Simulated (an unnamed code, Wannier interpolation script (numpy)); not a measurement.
**VRu: Hall response at cheaper and tighter settings**

Cheaper and tighter settings are run for VRu. Which results move, and what do they cost?

Calculated with the unnamed code; PBE, plane waves, spinors with spin–orbit coupling; Wannier interpolation.

### Step 1. Set-up

It takes space group P4/mmm (No. 123, tetragonal). Conventional cell: a = 2.944 Å, b = 2.944 Å, c = 3.126 Å, α = 90.00°, β = 90.00°, γ = 90.00°. V has 8 Ru at 2.60 Å nearest. Ru has 8 V at 2.60 Å nearest. Farther neighbours are not listed.

As a file:

```cif
data_structure
_symmetry_space_group_name_H-M 'P4/mmm'
_symmetry_Int_Tables_number 123
_cell_length_a 2.9440
_cell_length_b 2.9440
_cell_length_c 3.1260
_cell_angle_alpha 90.000
_cell_angle_beta 90.000
_cell_angle_gamma 90.000
_cell_volume 27.09
loop_
_atom_site_label
_atom_site_type_symbol
_atom_site_symmetry_multiplicity
_atom_site_Wyckoff_symbol
_atom_site_fract_x
_atom_site_fract_y
_atom_site_fract_z
_atom_site_occupancy
V1 V 1 d 0.50000 0.50000 0.50000 1
Ru1 Ru 1 a 0.00000 0.00000 0.00000 1
```

The cell is taken from the Crystallography Open Database. 

### Step 2. Self-consistent run, the unnamed code

Without spin–orbit coupling the anomalous Hall conductivity of a collinear magnet vanishes, so the run uses two-component states. It also sets the energy scale for the windows of the Wannier step. With the coupling on, the direction of the moments lowers the symmetry and decides which components may be finite. A path through the zone is solved too, as a test for the model.

Starting order: parallel moments, majority spin along (0.00, 0.00, 1.00).

Contents of input.yaml:

```yaml
crystal:
  lattice:
    - [2.944, 0.0, 0.0]
    - [0.0, 2.944, 0.0]
    - [0.0, 0.0, 3.126]
  atoms:
    - { symbol: V, position: [0.5, 0.5, 0.5], spin: 1.5, spin_axis: [0.0, 0.0, 1.0] }
    - { symbol: Ru, position: [0.0, 0.0, 0.0], spin: 1.5, spin_axis: [0.0, 0.0, 1.0] }
kpoints:
  mp_grid: { grid: [6, 6, 6] }
  band_path:
    path:
      - [0.0, 0.0, 0.0]
      - [0.0, 0.5, 0.0]
      - [0.5, 0.5, 0.0]
      - [0.0, 0.0, 0.0]
      - [0.0, 0.0, 0.5]
      - [0.0, 0.5, 0.5]
    npoints: 15
scf:
  occupations: { method: fermi_dirac, width: 0.05 }
  n_extra_bands: 25
  max_iter: 120
hamiltonian:
  xc: pbe
  pseudopotentials: { kind: nc_fr }
magnetization:
  noncollinear: true
  spin_orbit: true
basis:
  ecutwfc: 800.0
output:
  write_bands: true
  eigenvalues: true
checkpoint:
  write: ck
```

Launch:

```sh
$ dft run input.yaml --threads 2 --pin off --max-ram 5120MiB --backend cpu --events-out ev --progress --plain --runs-dir out
```

Numbers of over 12 decimals in the logs are rounded to 6 here.

Log:

```text
Warning: basis.ecutwfc = 800 eV is below the records' recommended 1142.878222 eV, and the density's cutoff is lower with it unless basis.ecutrho_ratio is high enough to keep the records' density cutoff: compare with a run at a higher cutoff
scf.n_extra_bands = 25 over 29 filled bands (N_el = 29.0): the run solves 54 bands
Engine: dft, aarch64-unknown-linux-gnu
Pseudopotentials: kind: nc_fr
[...]
k-point 0: bands = [... 25 lower, 18.6700, 19.1492, 19.1492, 21.1594, 21.1594, 21.7566, 21.7566, 22.9409, ... 21 higher]
  k-point 1: bands = [... 25 lower, 18.6827, 19.3274, 19.3274, 20.7051, 20.7051, 21.8305, 21.8305, 22.3607, ... 21 higher]
  k-point 2: bands = [... 25 lower, 18.7803, 19.6161, 19.6161, 19.8190, 19.8190, 21.1612, 21.1612, 21.2423, ... 21 higher]
  k-point 39: bands = [... 25 lower, 18.7424, 18.8398, 18.8398, 20.9327, 20.9327, 21.3859, 21.3859, 22.2825, ... 21 higher]
[key lines of the parts left out:]
SCF converged after 28 iterations
Magnetization: |M| = 0.0000 μB,  M = (-0.0000, +0.0000, +0.0000) μB
Free energy (F): -4758.581946 eV
Fermi energy:    20.768813 eV
```

It took 78 s on 2 threads of Arm Neoverse V1, shared host; peak memory 0.48 GiB.

Numbers from this step:

```
Fermi energy  : 20.77 eV
magnetization : 0 μB
```

The moments are lost.

The cutoff lies under the one recommended for these potentials, to save time; total energies need not be converged at it.

### Step 3. Overlaps and projections

The dense sums are done on a tight-binding model made from this coarse mesh. The frozen window covers the Fermi energy, where the model has to be best; the outer window reaches high to give the trial orbitals states to project on.

Trial orbitals: V 4s, V 4p, V 3d, Ru 5s, Ru 5p and Ru 4d (36 spinor functions). The windows are counted from the Fermi energy of the run before: outer to 43.8 eV above it, frozen to 2.0 eV.

input.yaml, the sections that differ from step 2:

```yaml
kpoints:
  mp_grid: { grid: [6, 6, 6] }
checkpoint:
  read: ck
  post_process_only: true
output:
  wannier:
    kmesh: [4, 4, 4]
    projections:
      - { species: V, l: s, shell: 4 }
      - { species: V, l: p, shell: 4 }
      - { species: V, l: d, shell: 3 }
      - { species: Ru, l: s, shell: 5 }
      - { species: Ru, l: p, shell: 5 }
      - { species: Ru, l: d, shell: 4 }
    seedname: w
    disentanglement: { window: [12.73, 64.55], frozen_window: [12.73, 22.77] }
# crystal, scf, hamiltonian, magnetization, basis: as in step 2
```

Log:

```text
[...]
V: the file doesn't list 4p, so it is added from the neutral free atom
Ru: the file doesn't list 5p, so it is added from the neutral free atom
[...]
Crystal: 2 atoms, lattice volume = 27.093 Å³
Basis set: ecut = 800 eV, 1391 PW (Γ)
Bands: 54, of which v1, the nominal top of the filled ones, is band 29 counted from 1 (28 counted from 0)
Symmetry: 8 space group operations + 8 with time reversal
[...]
--- Band table (eV; the first three rows and the last of 40) ---
  k-point 0: bands = [... 25 lower, 18.6700, 19.1492, 19.1492, 21.1594, 21.1594, 21.7566, 21.7566, 22.9409, ... 21 higher]
  k-point 1: bands = [... 25 lower, 18.6827, 19.3274, 19.3274, 20.7051, 20.7051, 21.8305, 21.8305, 22.3607, ... 21 higher]
  k-point 2: bands = [... 25 lower, 18.7803, 19.6161, 19.6161, 19.8190, 19.8190, 21.1612, 21.1612, 21.2423, ... 21 higher]
  k-point 39: bands = [... 25 lower, 18.7424, 18.8398, 18.8398, 20.9327, 20.9327, 21.3859, 21.3859, 22.2825, ... 21 higher]
[key lines of the parts left out:]
Magnetization: |M| = 0.0000 μB,  M = (-0.0000, -0.0000, +0.0000) μB
Free energy (F): -4758.581946 eV
Fermi energy:    20.768813 eV
```

Elapsed: 87 s, on 2 threads; peak memory 0.74 GiB.

The run warns that some states missed the solver's threshold; the test on the path below shows whether that reached the model.

The run wrote the overlaps, projections and energies for the next step.

### Step 4. Sums over the zone

The spin Berry curvature peaks sharply where spin–orbit coupling splits states near the Fermi energy, so the sum is repeated on finer meshes, and a temperature smooths the occupation step.

A script picks the subspace from the projections, lowers the spread by a short descent, and takes spin and orbital operators from the orthonormalised projections. Pairs of states closer than 0.02 eV are damped in the spin and orbital sums (the key broadening serves the optics alone). Meshes are rounded to multiples of the Wannier mesh, and the results are averaged over the point group, which imposes its zeros and equalities. The tops of the windows are set anew from the energies on the Wannier mesh. The key l_leaves_out drops the listed p shells from the orbital operator. Vectors are given as (σ_yz, σ_zx, σ_xy). The axis is that of the majority spin, which the programs print as a positive magnetization (up less down electrons); the magnetic moment of electrons points against their spin, so papers that count along it give the other sign.

Contents of berry.in:

```
seed = w
model = projections
fermi_energy = 20.76881
temperature = 100
threads = 2
electrons = 13
meshes = 16 16 16  36 36 36  52 52 52
reduce_mesh = true
outer_window = 12.73 64.15
frozen_window = 12.73 22.77
subspace_iterations = 15
spread_steps = 150
start = atomic
l_leaves_out = 2 5  # p shells of the metals
broadening = 0.1
bands_file = bands.tsv
path = 0 0 0  0 0.5 0  0.5 0.5 0  0 0 0  0 0 0.5  0 0.5 0.5
check_window = 1.5
```

Launch:

```sh
$ python berry.py berry.in
```

Log:

```text
Wannier interpolation of Berry-phase quantities

 bands 88, functions 36, k-points 64 (4 4 4), neighbours 6
 states in the outer window: 64 to 70; frozen: 16 to 24
 subspace: Omega_I = 26.4695 A^2 after 15 iterations; least singular value of the projections 3.77e-02; spread descent 39 steps; share on the trial orbitals 0.9856
 total spread 42.3463 A^2
   n      centre (A)                     spread (A^2)
   1    1.4720    1.4720    1.5630     1.4799
   2    1.4720    1.4720    1.5630     1.4799
   3    1.4720    1.4720    1.5630     1.7783
   4    1.4720    1.4720    1.5630     1.7783
   5    1.4720    1.4720    1.5630     1.7812
   6    1.4720    1.4720    1.5630     1.7812
[...]
sums are averaged over 32 operations of the point group (16 with time reversal)
 Fermi level of the model for 13 electrons at 100 K: 20.8062 eV (+37 meV from the typed one)

 bands on the path within 1.5 eV of the Fermi level: miss against the run's own, r.m.s. 35.2 meV, largest 241 meV (1198 levels)
 model ready after 10 s

 anomalous Hall conductivity at the Fermi level (S/cm)
   mesh            T = 0: yz          zx          xy    |  T: yz          zx          xy       seconds   points summed
   16   16   16          0.0         0.0         0.0  |         0.0         0.0         0.0       5.7      4096
   36   36   36          0.0         0.0         0.0  |         0.0         0.0         0.0       7.2      4800
   52   52   52          0.0         0.0         0.0  |         0.0         0.0         0.0      18.5     12544
 mesh 16 16 16: spin Hall z:xy x:yz y:zx    -135.0     -43.0     -43.3; orbital    4187.4    3535.1    3644.0; Nernst   0.000   0.000   0.000
 mesh 36 36 36: spin Hall z:xy x:yz y:zx     -58.0     132.4     167.1; orbital    4209.7    3622.8    3617.2; Nernst   0.000   0.000   0.000
 mesh 52 52 52: spin Hall z:xy x:yz y:zx     -65.6      77.3     105.0; orbital    4215.8    3616.1    3624.3; Nernst   0.000   0.000   0.000
 largest part removed by the averaging on the shifted mesh 16 16 16 (noise of model and mesh): ahc 0, shc 73, ohc 287

 at the Fermi level, T = 100 K: states below 12.997, density of states 3.409 /eV a cell
[...]
plasma energies xx yy zz (eV):    5.920    5.920    5.470
[...]
spin Hall conductivity ((hbar/e) S/cm); rows current, columns field
   x         0.0        0.0        0.0
             0.0        0.0       77.3
             0.0     -105.0        0.0
   y         0.0        0.0      -77.3
             0.0        0.0        0.0
           105.0        0.0        0.0
   z         0.0      -65.6        0.0
            65.6        0.0        0.0
             0.0        0.0        0.0
 orbital (atom-centred) Hall conductivity ((hbar/e) S/cm); rows current, columns field
   x         0.0        0.0        0.0
             0.0        0.0     3616.1
             0.0    -3624.3        0.0
   y         0.0        0.0    -3616.1
             0.0        0.0        0.0
          3624.3        0.0        0.0
   z         0.0     4215.8        0.0
         -4215.8        0.0        0.0
             0.0        0.0        0.0
[...]
done after 42 s
```

Wall time 42 s (2 threads); peak memory 0.33 GiB.

Counting electrons on the dense mesh moves the Fermi energy by +37 meV from the typed one; the mesh and smearing of the self-consistent run and the miss of the model all enter. All sums of the script use the moved value.

The model follows the run's bands within 1.5 eV of the Fermi energy to 35 meV r.m.s. and 241 meV at worst, inside the 50 and 400 meV that were set as limits.

On the meshes from coarse to fine the spin Hall component z:xy at 100 K reads -135, -58 and -66 (hbar/e) S/cm. The last step changes it by about 12 %, so the sum is not converged.

T = 100 K, mesh [52, 52, 52]. Spin Hall conductivity against shift of the Fermi energy, zero at the neutral filling; values in (hbar/e) S/cm:

```
shift of the Fermi energy (eV)   z:xy   x:yz   y:zx
                         -1.50    3.6   -4.7   -1.7
                         -1.40   34.4   30.1   -5.2
                         -1.35   44.9   36.9    7.3
                         -1.25   19.5    1.4   83.9
                         -1.20  -14.3   -2.5     87
                         -1.10  -58.5   35.1   59.9
                         -1.00  -45.8   32.5   11.5
                         -0.95  -44.1     -5  -10.2
                         -0.85  -45.1  -16.3  -16.9
                         -0.75  -48.2  -18.2  -18.7
                         -0.70  -47.3  -17.8  -18.5
                         -0.60  -49.4  -19.1  -19.5
                         -0.55  -48.3  -15.5  -15.8
                         -0.45  -47.1  -11.6  -11.5
                         -0.35    -48    9.1   11.4
                         -0.30  -34.1   32.9   39.3
                         -0.20   18.7    122    179
                         -0.10   -108   18.1   51.2
                         -0.05   -129   51.4    111
                          0.00  -65.6   77.3    105
                          0.05    1.4   76.7   71.2
                          0.10   57.2   58.9     40
                          0.20    280   93.9   21.1
                          0.30    286    103   79.8
                          0.35    397    167    151
                          0.45    176   41.5   21.9
                          0.55    448   43.3   32.7
                          0.60    544  -42.4  -44.3
                          0.70    255   -127  -35.4
                          0.75    155  -89.1  -33.9
                          0.85    404   -292   -217
                          0.95    518   -224   -178
                          1.00    581   -135  -88.8
                          1.10    773   55.4   74.4
                          1.20    623   52.3   67.1
                          1.25    176  -82.6  -71.1
                          1.35  -35.9   -168   -172
                          1.40   64.8  -31.5  -38.2
                          1.50  -64.8  -62.3  -76.7
```

### Step 5. Self-consistent run, the unnamed code

The chain is run anew with the cutoff, the self-consistent mesh, the Wannier mesh and the top of the frozen window raised together, so their effects aren't told apart.

Starting order: parallel moments, majority spin along (0.00, 0.00, 1.00).

input.yaml, the sections that differ from step 3:

```yaml
kpoints:
  mp_grid: { grid: [7, 7, 7] }
  band_path:
    path:
      - [0.0, 0.0, 0.0]
      - [0.0, 0.5, 0.0]
      - [0.5, 0.5, 0.0]
      - [0.0, 0.0, 0.0]
      - [0.0, 0.0, 0.5]
      - [0.0, 0.5, 0.5]
    npoints: 15
basis:
  ecutwfc: 910.0
output:
  write_bands: true
  eigenvalues: true
checkpoint:
  write: ck
# crystal, scf, hamiltonian, magnetization: as in step 3
```

Launch:

```sh
$ dft run input.yaml --threads 2 --pin off --max-ram 5120MiB --backend cpu --events-out ev --progress --plain --runs-dir out
```

Log:

```text
[...]
Crystal: 2 atoms, lattice volume = 27.093 Å³
Basis set: ecut = 910 eV, 1679 PW (Γ)
Bands: 54, of which v1, the nominal top of the filled ones, is band 29 counted from 1 (28 counted from 0)
Symmetry: 8 space group operations + 8 with time reversal
[...]
k-points: 40 of 343 (time reversal used)
[...]
k-point 0: bands = [... 25 lower, 18.7059, 19.1163, 19.2015, 21.0781, 21.2866, 21.6545, 21.8439, 22.8211, ... 21 higher]
  k-point 1: bands = [... 25 lower, 18.7136, 19.2495, 19.3289, 20.7354, 20.9430, 21.6969, 21.8846, 22.3582, ... 21 higher]
  k-point 2: bands = [... 25 lower, 18.7600, 19.6132, 19.6705, 19.8887, 20.0948, 21.3101, 21.3992, 21.6432, ... 21 higher]
  k-point 39: bands = [... 25 lower, 18.6214, 18.7780, 18.8860, 20.9694, 21.0291, 21.4051, 21.4634, 22.0902, ... 21 higher]
[key lines of the parts left out:]
SCF converged after 22 iterations
Magnetization: |M| = 0.3685 μB,  M = (-0.0000, -0.0000, +0.3685) μB
Free energy (F): -4759.034614 eV
Fermi energy:    20.775232 eV
```

Wall time 74 s (2 threads); peak memory 0.54 GiB; 2.5 min of CPU time.

Read from the output:

```
Fermi energy  : 20.78 eV
magnetization : 0.3685 μB
```

The largest moment ends at 0.34 μB, far under the largest typed one.

Against the run before, the free energy moves by -226 meV an atom.

### Step 6. Wannier functions

The Wannier step is made anew for this run.

Trial orbitals: V 4s, V 4p, V 3d, Ru 5s, Ru 5p and Ru 4d (36 spinor functions). The windows are counted from the Fermi energy of the run before: outer to 43.8 eV above it, frozen to 3.0 eV.

input.yaml, the sections that differ from step 5:

```yaml
kpoints:
  mp_grid: { grid: [7, 7, 7] }
checkpoint:
  read: ck
  post_process_only: true
output:
  wannier:
    kmesh: [5, 5, 5]
    projections:
      - { species: V, l: s, shell: 4 }
      - { species: V, l: p, shell: 4 }
      - { species: V, l: d, shell: 3 }
      - { species: Ru, l: s, shell: 5 }
      - { species: Ru, l: p, shell: 5 }
      - { species: Ru, l: d, shell: 4 }
    seedname: w
    disentanglement:
      window: [12.68, 64.55]
      frozen_window: [12.68, 23.78]
      conv_tol: 1.0e-07
      mix: 0.5
    minimise: true
    conv_tol: 1.0e-05
    max_iter: 1500
    write_tb: true
    ahc: { kmesh: [15, 15, 15], sigma_tolerance_s_per_cm: 50.0 }
# crystal, scf, hamiltonian, magnetization, basis: as in step 5
```

Log:

```text
[...]
V: the file doesn't list 4p, so it is added from the neutral free atom
Ru: the file doesn't list 5p, so it is added from the neutral free atom
[...]
Crystal: 2 atoms, lattice volume = 27.093 Å³
Basis set: ecut = 910 eV, 1679 PW (Γ)
Bands: 54, of which v1, the nominal top of the filled ones, is band 29 counted from 1 (28 counted from 0)
Symmetry: 8 space group operations + 8 with time reversal
[...]
k-point 2: bands = [... 25 lower, 18.7600, 19.6132, 19.6705, 19.8887, 20.0948, 21.3101, 21.3992, 21.6432, ... 21 higher]
  k-point 39: bands = [... 25 lower, 18.6214, 18.7780, 18.8860, 20.9694, 21.0291, 21.4051, 21.4634, 22.0902, ... 21 higher]
Wannier search: line search 1 of at most 1500: gauge-dependent spread (as the search counts it) 16.7279158 Å², largest recent change 7.8e0 Å² and fall left 5.9e-2 Å² against conv_tol 1.0e-5 Å², 0 stops escaped
[key lines of the parts left out:]
Magnetization: |M| = 0.3685 μB,  M = (+0.0000, -0.0000, +0.3685) μB
Free energy (F): -4759.034614 eV
Fermi energy:    20.775232 eV
```

Run time: 3.8 min. Hardware: 2 threads; peak memory 1.4 GiB.

Numbers from this step:

```
gauge-invariant spread                         : 27.20 Å²
total spread                                   : 32.79 Å²
line searches of the spread                    : 32
subspace iterations                            : 172
mean miss of frozen states between mesh points : 0.002559 eV
```

The run warns that some states missed the solver's threshold; the test on the path below shows whether that reached the model.

(Part 1 of 3 ends here.)

[Logs and program files are shortened in this print: banners, set-up blocks, solver, clock and traceback lines can be left out without a mark of their own.]

[Logs are printed without paths, hosts, clocks, repeated set-up lines and the standing remarks that a program may print on its own settings, such as how far it seeks lower states.]

[Hosts, paths, dates, database ids (printed as entryN), source tags and the programs' standing remarks are cut or masked in the printed files.]

[Where a cell is said to come from a database of computed structures, the database is the Materials Project.]

[Lattice constants of own cells that a recipe calls measured were typed without a cited source.]
